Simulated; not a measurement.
## The (100) face of CsCl-type SrCd (6-atom slab): surface electronic structure

How far below the vacuum do the levels of the (100) face of CsCl-type SrCd (6-atom slab) lie, and where along the normal do they sit?

Main program and level: unnamed code; DFT, PBEsol, plane-wave PAW, default files, scalar-relativistic, in the first sound run; inputs show where later runs differ.

This is a report of a sequence of runs, with most program output left out.

## (1) Starting point

The cell holds 6 atoms: 3 Cd and 3 Sr. Cell: a = 4.003 Å, b = 4.003 Å, c = 23.008 Å, α = 90.0°, β = 90.0°, γ = 90.0°. It derives from SrCd. How the cell was made: stoichiometric; faces unlike. Regions: L1, 1 atom (1 Cd); L2, 1 atom (1 Sr); L3, 1 atom (1 Cd); mid, 1 atom (1 Sr); rest, 2 atoms (1 Cd and 1 Sr). Vacuum lies along c.

## (2) Relaxation

The cut or typed positions aren't at rest, and spectra shift with geometry, so the relaxation comes first. 3 atoms are held to stand for the bulk. A dipole correction cancels the field between unlike faces.

Input file input.yaml:

```yaml
crystal:
  lattice:
    - [4.003, 0.0, 0.0]
    - [0.0, 4.003, 0.0]
    - [0.0, 0.0, 23.0075]
  atoms:
    - { symbol: Cd, position: [1.0, 1.0, 0.717483429] }
    - { symbol: Sr, position: [0.5, 0.5, 0.630490058] }
    - { symbol: Cd, position: [1.0, 1.0, 0.543496686] }
    - { symbol: Sr, position: [0.5, 0.5, 0.456503314] }
    - { symbol: Cd, position: [1.0, 1.0, 0.369509942] }
    - { symbol: Sr, position: [0.5, 0.5, 0.282516571] }
kpoints:
  mp_grid: { grid: [8, 8, 1] }
scf:
  occupations: { method: fermi_dirac, width: 0.05 }
  n_extra_bands: 8
hamiltonian:
  xc: pbesol
  pseudopotentials: { kind: paw }
output:
  forces: true
  write_potential: true
  volumetric_format: []
efield:
  axis: 3
  dipole_correction: true
relax:
  f_tol: 0.03
  max_steps: 45
  constraints: [{ sites: [3, 4, 5] }]
```

Started as:

```bash
> dft run input.yaml --threads 4 --pin off --max-ram 8192MiB --backend cpu --events-out ev --progress --plain --runs-dir out
```

Wall time 17 s (4 threads of Arm Neoverse V2, shared host); peak memory 0.87 GiB.

Step by step:

| step | energy less that of the first step (eV) | largest force component (eV/Å) |
| --- | --- | --- |
| 1 | 0.0000 | 0.0876 |
| 2 | -0.0027 | 0.0533 |
| 3 | -0.0042 | 0.0049 |

Forces are held to the 8 operations that the run works with; a distortion that breaks them can't arise in this run.

The atoms that moved most (Å):

| atom | dx | dy | dz | length |
| --- | --- | --- | --- | --- |
| Cd1 | 0.000 | 0.000 | -0.113 | 0.113 |
| Sr2 | 0.000 | 0.000 | -0.017 | 0.017 |
| Cd3 | 0.000 | 0.000 | -0.017 | 0.017 |

The relaxed structure:

```xyz
6
Lattice="4.0030 0.0000 0.0000 0.0000 4.0030 0.0000 0.0000 0.0000 23.0075" Properties=species:S:1:pos:R:3
Cd    4.0030    4.0030   16.3940
Sr    2.0015    2.0015   14.4887
Cd    4.0030    4.0030   12.4876
Sr    2.0015    2.0015   10.5030
Cd    4.0030    4.0030    8.5015
Sr    2.0015    2.0015    6.5000
```

Numbers from this step:

```
free energy               : -35029.2791 eV
energy at zero smearing   : -35029.2594 eV
smearing term TS          : 0.03931 eV
Fermi energy              : 3.339 eV
symmetry operations       : 8
work function, upper face : 3.729 eV
work function, lower face : 2.777 eV
```

The relaxation ends 0.7 meV an atom lower, with a largest force component of 0.0049 eV/Å on the free atoms.

## (3) Bands by layer

This is the main run. States are solved along the surface zone's path and weighed by where they lie along the normal, since photoemission sees the top layers.

Input file input.yaml:

```yaml
crystal:
  lattice:
    - [4.003, 0.0, 0.0]
    - [0.0, 4.003, 0.0]
    - [0.0, 0.0, 23.0075]
  atoms:
    - { symbol: Cd, position: [1.0, 1.0, 0.7125519514] }
    - { symbol: Sr, position: [0.5, 0.5, 0.6297384911] }
    - { symbol: Cd, position: [1.0, 1.0, 0.5427623392] }
    - { symbol: Sr, position: [0.5, 0.5, 0.456503314] }
    - { symbol: Cd, position: [1.0, 1.0, 0.369509942] }
    - { symbol: Sr, position: [0.5, 0.5, 0.282516571] }
kpoints:
  mp_grid: { grid: [10, 10, 1] }
scf:
  occupations: { method: fermi_dirac, width: 0.05 }
  n_extra_bands: 13
hamiltonian:
  xc: pbesol
  pseudopotentials: { kind: paw }
output:
  forces: true
  write_potential: true
  volumetric_format: []
  efg: { contact_densities: true }
  dos:
    projected: true
    de: 0.05
    e_range: [-30, 12]
    method: { smearing: { sigma: 0.15, scheme: gaussian } }
  eigenstates:
    kpoints:
      - [0.5, 0.5, 0.0]
      - [0.475, 0.475, 0.0]
      - [0.45, 0.45, 0.0]
      - [0.425, 0.425, 0.0]
      - [0.4, 0.4, 0.0]
      - [0.375, 0.375, 0.0]
      # [... 40 more points ...]
      - [0.5, 0.42857143, 0.0]
      - [0.5, 0.46428571, 0.0]
    e_range: [-8.0, 4.0]
    unfold:
      supercell_matrix: [[1, 0, 0], [0, 1, 0], [0, 0, 1]]
      layers:
        axis: 3
        edges: [0.10866, 0.413007, 0.413107, 0.58615, 0.58625, 0.886408]
efield:
  axis: 3
  dipole_correction: true
```

Run time: 41 s. Hardware: 4 threads; peak memory 1.3 GiB.

This step gave:

```
free energy                                    : -35029.2878 eV
energy at zero smearing                        : -35029.2690 eV
smearing term TS                               : 0.03756 eV
Fermi energy                                   : 3.324 eV
zero of energy                                 : Fermi level
share of occupied states in no projected shell : 0.0502 of the occupied states in the window
DOS at the Fermi level                         : 4.434 states/eV/cell
work function, upper face                      : 3.739 eV
work function, lower face                      : 2.782 eV
```

A(k,E), total over k along the path and E. Zero: Fermi level.

Ten even steps from '_' (0.0 eV⁻¹) to '@' (7.2 eV⁻¹), each cell a mean:
```
____::==++**++++++++**++==++****==--::..........::--==::____
..::----++==++**++++==******++##%%%%##++==--====****==::::..
**++++********====++**++====++------==**########**++++******
----::::----::==**==--------------------++++==------++==----
....::--....----++************++==----==------====::..::....
..::::::====**%%++--::......::====--::::--==--::::::::..::..
**==----++##++..____..........__::::--::::::::::::----++++**
**##@@%%**--__..::..__________..::--::::::::::::--====++##**
==::..____..::..____..::::::....__..--..________..::--==--==
::..__________..::______________::....::::::::::::::..__..::
__..::____________..::......::..______........::..____::..__
::::..::..______________________________......__..::::..::::
::::::::::::__________________________..::::::::--::::::::::
____..::::::..::..______________..::::::========--::::..____
________..::::......::::::::::::....::--..__________________
____________::::::..__________..::::::______________________
______________..::..::::::::::..::..________________________
__________________..::::..::::::____________________________
____________________________________________________________
____________________________________________________________
____________________________________________________________
____________________________________________________________
```
Columns: k along the path (Å⁻¹) from 0 to 2.68; rows upwards: E (eV) from -7.7 to 3.39.

A(k,E), top over k along the path and E. Zero: Fermi level.

Values in eV⁻¹, 12 rows by 16 columns, each cell a mean:
```
0.15 0.71 1.16 1.09 1.37 1.62 1.27 1.40 1.83 1.64 0.78 0.61 0.83 1.15 0.63 0.15
0.67 0.55 0.88 0.85 1.07 0.96 0.73 0.82 0.63 0.75 1.51 1.79 1.53 1.36 0.78 0.67
0.26 0.83 1.09 1.59 1.24 0.88 0.94 0.92 0.98 0.67 0.52 0.58 0.52 0.41 0.65 0.30
2.15 1.57 1.11 0.80 0.35 0.29 0.27 0.28 0.51 0.88 0.67 0.39 0.57 0.91 1.49 2.13
0.49 0.41 0.30 0.19 0.30 0.42 0.43 0.42 0.39 0.54 0.53 0.45 0.48 0.58 0.45 0.49
0.35 0.31 0.05 0.04 0.15 0.20 0.18 0.20 0.18 0.08 0.33 0.45 0.42 0.20 0.36 0.35
0.58 0.58 0.59 0.16 0.03 0.04 0.08 0.05 0.03 0.05 0.31 0.73 0.74 0.80 0.57 0.58
0.18 0.31 0.55 0.65 0.49 0.40 0.29 0.35 0.46 0.65 0.82 0.57 0.48 0.37 0.28 0.18
0.01 0.02 0.06 0.38 0.49 0.39 0.32 0.36 0.44 0.48 0.11 0.03 0.02 0.02 0.01 0.01
0.01 0.01 0.01 0.02 0.19 0.36 0.53 0.44 0.26 0.05 0.01 0.01 0.01 0.01 0.01 0.01
0.00 0.00 0.01 0.01 0.01 0.02 0.03 0.03 0.01 0.01 0.01 0.01 0.01 0.00 0.00 0.00
0.00 0.00 0.00 0.00 0.01 0.01 0.01 0.01 0.01 0.00 0.00 0.00 0.00 0.00 0.00 0.00
```
Columns: k along the path (Å⁻¹) from 0 to 2.68; rows upwards: E (eV) from -7.7 to 3.39.

A(k,E), middle over k along the path and E. Zero: Fermi level.

Ten even steps from '0' (0.00 eV⁻¹) to '9' (2.80 eV⁻¹), each cell a mean:
```
002355332222123321111111334200
011233554333444565421112353110
222333322565444333344445433322
221121124444443322334443111122
101100114543334332122122210101
011012584211001322111211122100
321357510000110021122222212333
689862001000000013112222223576
421001100001110001310000124434
210000011000000011121011121012
012000000111111100011122200210
110110000000000000001210011011
222111000000000000011111211222
001320111000000011113444332100
000013100122222110131000000000
000000210000000001200000000000
000000012100000122000000000000
000000000222222200000000000000
000000000000000000000000000000
000000000000000000000000000000
000000000000000000000000000000
000000000000000000000000000000
```
Columns: k along the path (Å⁻¹) from 0 to 2.68; rows upwards: E (eV) from -7.7 to 3.39.

A(k,E), bottom over k along the path and E. Zero: Fermi level.

Values in eV⁻¹, 12 rows by 16 columns, each cell a mean:
```
0.38 1.06 1.46 1.61 1.29 1.05 1.22 1.25 1.43 1.24 0.81 0.77 0.72 0.83 0.86 0.40
2.50 1.91 1.86 1.73 1.56 1.23 0.92 1.01 0.95 1.17 1.51 1.58 1.76 1.86 2.17 2.49
0.63 0.93 0.81 1.04 1.65 1.65 1.62 1.65 1.53 1.34 1.43 1.56 1.41 1.14 0.72 0.62
0.62 0.80 1.62 1.52 0.55 0.55 0.59 0.57 0.69 0.68 0.80 0.88 0.97 1.05 0.85 0.63
1.53 1.35 0.66 0.58 0.38 0.42 0.43 0.42 0.45 0.96 0.61 0.22 0.28 0.62 1.24 1.52
0.37 0.17 0.05 0.08 0.48 0.49 0.38 0.45 0.54 0.30 0.56 0.60 0.64 0.40 0.21 0.38
0.56 0.57 0.22 0.06 0.03 0.07 0.16 0.10 0.04 0.04 0.11 0.30 0.21 0.47 0.59 0.56
0.08 0.20 0.64 0.44 0.18 0.18 0.15 0.17 0.18 0.31 0.72 0.77 0.73 0.40 0.16 0.08
0.01 0.02 0.06 0.41 0.57 0.42 0.26 0.35 0.51 0.55 0.13 0.03 0.03 0.02 0.01 0.01
0.01 0.01 0.01 0.02 0.17 0.33 0.52 0.42 0.23 0.05 0.01 0.01 0.01 0.01 0.01 0.01
0.00 0.00 0.01 0.01 0.01 0.02 0.03 0.02 0.01 0.01 0.01 0.01 0.01 0.01 0.00 0.00
0.00 0.00 0.00 0.00 0.01 0.01 0.01 0.01 0.01 0.00 0.00 0.00 0.00 0.00 0.00 0.00
```
Columns: k along the path (Å⁻¹) from 0 to 2.68; rows upwards: E (eV) from -7.7 to 3.39.

Peaks of A(k,E) at the labelled points: for each region the eleven nearest the zero at most, each over 6 % of that point's highest, and the highest may be left out; weight and spread sum the levels within three half widths or 0.3 eV, so near peaks share levels. Peaks of the spectral function, the first 40 of 125 rows:

| point | weight on | E (eV) | A (1/eV) | weight near the peak | rms spread of levels (eV) |
| --- | --- | --- | --- | --- | --- |
| M | total | -3.04 | 4.096 | 1 | 0 |
| M | total | -2.48 | 4.126 | 1 | 0 |
| M | total | -1.42 | 4.188 | 1 | 0 |
| M | total | -0.7 | 8.491 | 2 | 0 |
| M | total | -0.34 | 8.628 | 2 | 0 |
| M | total | 0.08 | 5.455 | 3 | 0.098 |
| M | total | 0.28 | 8.699 | 3 | 0.098 |
| M | total | 1.36 | 4.301 | 1 | 0 |
| M | total | 1.8 | 4.507 | 1 | 0 |
| M | total | 2.28 | 11.19 | 3 | 0.023 |
| M | top | -3.04 | 1.559 | 0.382 | 0 |
| M | top | -2.48 | 1.5 | 0.365 | 0 |
| M | top | -1.42 | 1.157 | 0.278 | 0 |
| M | top | -0.7 | 0.92 | 0.194 | 0 |
| M | top | -0.34 | 1.529 | 0.33 | 0 |
| M | top | 0.28 | 7.39 | 2.176 | 0.078 |
| M | top | 1.36 | 0.454 | 0.085 | 0 |
| M | top | 1.8 | 1.694 | 0.408 | 0 |
| M | top | 2.3 | 1.21 | 0.289 | 0.003 |
| M | middle | -3.04 | 1.96 | 0.486 | 0 |
| M | middle | -2.48 | 0.725 | 0.167 | 0 |
| M | middle | -1.42 | 1.481 | 0.353 | 0 |
| M | middle | -0.7 | 3.917 | 0.936 | 0 |
| M | middle | -0.34 | 3.594 | 0.845 | 0 |
| M | middle | 0.06 | 1.5 | 0.496 | 0.1 |
| M | middle | 0.26 | 0.988 | 0.496 | 0.1 |
| M | middle | 1.36 | 1.652 | 0.399 | 0 |
| M | middle | 1.8 | 0.975 | 0.219 | 0 |
| M | middle | 2.3 | 1.318 | 0.331 | 0.018 |
| M | bottom | -3.04 | 0.575 | 0.132 | 0 |
| M | bottom | -2.48 | 1.899 | 0.468 | 0 |
| M | bottom | -1.42 | 1.55 | 0.369 | 0 |
| M | bottom | -0.7 | 3.648 | 0.868 | 0 |
| M | bottom | -0.34 | 3.501 | 0.825 | 0 |
| M | bottom | 0.06 | 1.431 | 0.327 | 0.041 |
| M | bottom | 1.36 | 2.192 | 0.515 | 0 |
| M | bottom | 1.8 | 1.834 | 0.372 | 0 |
| M | bottom | 2.26 | 9.064 | 2.373 | 0.019 |
| Γ | total | -5.02 | 4.051 | 1 | 0 |
| Γ | total | -4 | 3.996 | 1 | 0 |

The DOS has structure finer than the step of the table below, so its rows give means over 1 eV, whole bins alone (the curve runs from -20.5 to 3.12 eV). Peaks (eV: height): total -18.5: 18.2, -17.8: 30.2, -8.5: 69.5, 2.2: 10.6; Cd 4d -8.5: 69.3; Cd 5s -3.5: 3.21, -0.5: 0.588; Sr 5s -4.6: 0.697, -1.6: 1.37, -1.1: 1.72, -0.4: 2.02; Cd 5p* 1.2: 2.84, 2.2: 4.98.

* holds the states left over by the projection beside any projected weight of its own, shared among the starred shells. The DOS by E, zero at the Fermi level; means over each step; 7 of 8 lines; values in states/eV/cell:

| E (eV) | total | Cd 4d | Cd 5s | Sr 5s | Cd 5p* | Sr 4d* | Sr 5p |
| --- | --- | --- | --- | --- | --- | --- | --- |
| -19 | 2.28 | 9.1e-4 | 0.00536 | 0.00423 | 1.4e-5 | 0 | 0 |
| -18 | 15.2 | 0.0132 | 0.0472 | 0.0323 | 1.5e-4 | 0 | 0 |
| -17 | 0.564 | 5.4e-4 | 6.0e-4 | 0.00101 | 0 | 0 | 0 |
| -16 | 0 | 0 | 0 | 0 | 0 | 0 | 0 |
| -15 | 0 | 0 | 0 | 0 | 0 | 0 | 0 |
| -14 | 0 | 0 | 0 | 0 | 0 | 0 | 0 |
| -13 | 0 | 0 | 0 | 0 | 0 | 0 | 0 |
| -12 | 0 | 0 | 0 | 0 | 0 | 0 | 0 |
| -11 | 0 | 0 | 0 | 0 | 0 | 0 | 0 |
| -10 | 0 | 0 | 0 | 0 | 0 | 0 | 0 |
| -9 | 17.8 | 17.8 | 0.00906 | 0.0236 | 0.00763 | 0.00759 | 0.00912 |
| -8 | 12.2 | 12.2 | 0.00832 | 0.0108 | 0.00555 | 0.00553 | 0.00625 |
| -7 | 0 | 0 | 0 | 0 | 0 | 0 | 0 |
| -6 | 0.0927 | 0 | 0.0412 | 0.0505 | 2.0e-4 | 1.7e-4 | 5.4e-4 |
| -5 | 0.955 | 0.00201 | 0.493 | 0.438 | 0.00391 | 0.00316 | 0.0141 |
| -4 | 2.19 | 0.00957 | 1.59 | 0.505 | 0.0243 | 0.0228 | 0.0382 |
| -3 | 2.40 | 0.00949 | 2.07 | 0.134 | 0.0842 | 0.0837 | 0.0185 |
| -2 | 1.09 | 0.00273 | 0.365 | 0.572 | 0.0768 | 0.0750 | 0.00338 |
| -1 | 2.67 | 0.00991 | 0.293 | 1.42 | 0.472 | 0.469 | 0.00857 |
| 0 | 5.00 | 0.00951 | 0.288 | 0.858 | 1.92 | 1.92 | 0.00449 |
| 1 | 5.46 | 0.00761 | 0.137 | 0.465 | 2.42 | 2.42 | 0.00206 |
| 2 | 7.58 | 0.00605 | 0.181 | 0.368 | 3.51 | 3.51 | 0.00138 |

Sums over each group's atoms; a table of it gives point samples, which can step over narrow peaks. The DOS of the group by E, zero at the Fermi level; 7 of 15 lines; values in states/eV:

| E (eV) | layer 1: Cd 4d | other layers: Cd 4d | layer 3: Cd 4d | layer 1: Cd 5s | other layers: Cd 5s | layer 3: Cd 5s | other layers: Sr 5s |
| --- | --- | --- | --- | --- | --- | --- | --- |
| -20 | 0 | 0 | 0 | 0 | 0 | 0 | 0 |
| -18 | 0.00551 | 0.00120 | 0.00537 | 0.0257 | 0.00655 | 0.0329 | 0.00117 |
| -16 | 0 | 0 | 0 | 0 | 0 | 0 | 0 |
| -14 | 0 | 0 | 0 | 0 | 0 | 0 | 0 |
| -12 | 0 | 0 | 0 | 0 | 0 | 0 | 0 |
| -10 | 0 | 0 | 0 | 0 | 0 | 0 | 0 |
| -8 | 0.00109 | 0.185 | 0.0630 | 1.6e-5 | 1.3e-4 | 4.6e-5 | 1.2e-5 |
| -6 | 0 | 0 | 0 | 4.4e-4 | 7.8e-4 | 0.00144 | 2.7e-4 |
| -4 | 0.00242 | 0.00299 | 0.00469 | 0.417 | 0.584 | 0.580 | 0.158 |
| -2 | 6.8e-4 | 5.8e-4 | 5.7e-4 | 0.170 | 0.0363 | 0.107 | 0.219 |
| 0 | 0.00298 | 0.00162 | 0.00257 | 0.0784 | 0.0436 | 0.0482 | 0.0931 |
| 2 | 0.00124 | 0.00177 | 0.00308 | 0.0688 | 0.0515 | 0.0781 | 0.0712 |

Simulated valence spectra by photon energy, shown to 13 eV, since a deeper line would dwarf them at some energies; the 100 % can be that line's tail at the edge; this run's widths, added to any smearing of the DOS itself: Gaussian 0.1 eV, Lorentzian 0.2 eV. Intensity against binding energy, zero at the Fermi level; values in % of the maximum within 13 eV:

| binding energy (eV) | 21.2 eV | 150 eV | 400 eV | 1486.7 eV | 8047.8 eV |
| --- | --- | --- | --- | --- | --- |
| -1.0 | 0.265 | 0.275 | 0.0403 | 0.0439 | 0.175 |
| -0.5 | 0.693 | 0.611 | 0.0664 | 0.0711 | 0.340 |
| 0.0 | 7.68 | 5.44 | 0.420 | 0.414 | 2.29 |
| 0.5 | 12.5 | 10.7 | 0.772 | 0.857 | 6.01 |
| 1.0 | 3.97 | 5.24 | 0.371 | 0.478 | 3.90 |
| 1.5 | 1.83 | 4.11 | 0.281 | 0.396 | 3.50 |
| 2.0 | 0.999 | 3.58 | 0.235 | 0.332 | 2.96 |
| 2.5 | 0.852 | 5.31 | 0.318 | 0.459 | 4.39 |
| 3.0 | 1.12 | 11.8 | 0.650 | 0.992 | 10.3 |
| 3.5 | 0.944 | 13.3 | 0.774 | 1.24 | 13.2 |
| 4.0 | 0.546 | 8.28 | 0.530 | 0.829 | 8.37 |
| 4.5 | 0.395 | 4.85 | 0.374 | 0.552 | 4.96 |
| 5.0 | 0.336 | 3.16 | 0.320 | 0.433 | 3.18 |
| 5.5 | 0.320 | 1.80 | 0.306 | 0.367 | 1.79 |
| 6.0 | 0.351 | 0.646 | 0.340 | 0.356 | 0.642 |
| 6.5 | 0.516 | 0.657 | 0.508 | 0.522 | 0.664 |
| 7.0 | 0.886 | 0.969 | 0.882 | 0.904 | 1.01 |
| 7.5 | 1.95 | 1.95 | 1.96 | 2.02 | 2.12 |
| 8.0 | 8.73 | 8.00 | 8.80 | 9.40 | 9.78 |
| 8.5 | 91.5 | 86.5 | 91.9 | 94.8 | 96.1 |
| 9.0 | 21.6 | 23.5 | 21.5 | 19.6 | 18.4 |
| 9.5 | 2.80 | 2.97 | 2.79 | 2.68 | 2.65 |
| 10.0 | 1.10 | 1.21 | 1.10 | 1.08 | 1.11 |
| 10.5 | 0.593 | 0.693 | 0.597 | 0.592 | 0.640 |
| 11.0 | 0.371 | 0.479 | 0.378 | 0.380 | 0.436 |
| 11.5 | - | 0.375 | 0.264 | 0.269 | 0.334 |
| 12.0 | - | 0.323 | 0.197 | 0.206 | 0.280 |
| 12.5 | - | 0.303 | 0.156 | 0.168 | 0.254 |

Maxima picked by a test of local sharpness, so broad peaks and shoulders can be missing; peaks within 0.45 eV of a curve's cut are left out. Valence peaks, by row:

| photon energy (eV) | binding energy (eV) | height (% of the maximum within 13 eV) | main shell | its share (%) |
| --- | --- | --- | --- | --- |
| 21.2 | 8.6 | 100 | Cd 4d | 99.77 |
| 21.2 | 0.3 | 14.61 | Sr 4d* | 86.56 |
| 150 | 18.4 | 45.31 | Sr 4p | 99.73 |
| 150 | 17.8 | 193.9 | Sr 4p | 99.74 |
| 150 | 8.6 | 100 | Cd 4d | 99.57 |
| 150 | 3.4 | 13.7 | Cd 5s | 92.03 |
| 150 | 0.35 | 11.77 | Sr 4d* | 49.64 |
| 400 | 18.45 | 6.873 | Sr 4p | 99.48 |
| 400 | 17.8 | 20.71 | Sr 4p | 99.56 |
| 400 | 8.6 | 100 | Cd 4d | 99.97 |
| 1487 | 18.45 | 14.82 | Sr 4p | 99.71 |
| 1487 | 17.8 | 33.73 | Sr 4p | 99.69 |
| 1487 | 8.55 | 100 | Cd 4d | 99.96 |
| 8048 | 18.45 | 59.65 | Sr 4p | 99.7 |
| 8048 | 17.8 | 114.4 | Sr 4p | 99.57 |
| 8048 | 8.55 | 100 | Cd 4d | 99.68 |
| 8048 | 3.45 | 13.47 | Cd 5s | 94.07 |
| 8048 | 0.4 | 6.178 | Sr 5s | 44.65 |

The planar mean, electrostatic potential oscillates, so the rows of the table below give means over windows of 1.94 Å about each position, cut where the curve ends. Its maxima inside the range that stand out by 2 % of the span (Å: eV): 7.6: -1.54, 9.5: -1.41, 11.5: -1.53, 13.4: -1.47, 15.5: -2.40, 21.7: 3.74. Its minima: 6.5: -14.1, 8.5: -3.85, 10.5: -13.7, 12.5: -3.86, 14.5: -13.9, 16.2: -4.01.

From the Fermi level. The planar mean, electrostatic potential by z; means over each step:

z (Å), planar mean, electrostatic potential (eV) and a bar from the least value:
```
     0.97        2.9 ############################
     2.91        2.7 ###########################
     4.85        0.8 ######################
     6.79       -7.5 
     8.73       -2.7 #############
    10.67       -7.3 #
    12.61       -2.7 #############
    14.55       -7.7 
    16.49       -2.3 ##############
    18.43        3.4 #############################
    20.37        3.7 ##############################
    22.31        3.6 ##############################
```

(Part 1 of 3 ends here.)

[Logs are printed without paths, hosts, clocks, repeated set-up lines and the standing remarks that a program may print on its own settings, such as how far it seeks lower states.]

[Hosts, paths, dates, database ids (printed as entryN), source tags and the programs' standing remarks are cut or masked in the printed files.]

[Maps of the electrostatic potential energy from the program leave out the sawtooth potential of an applied field or a dipole correction, so their vacuum need not be flat; work functions include it.]
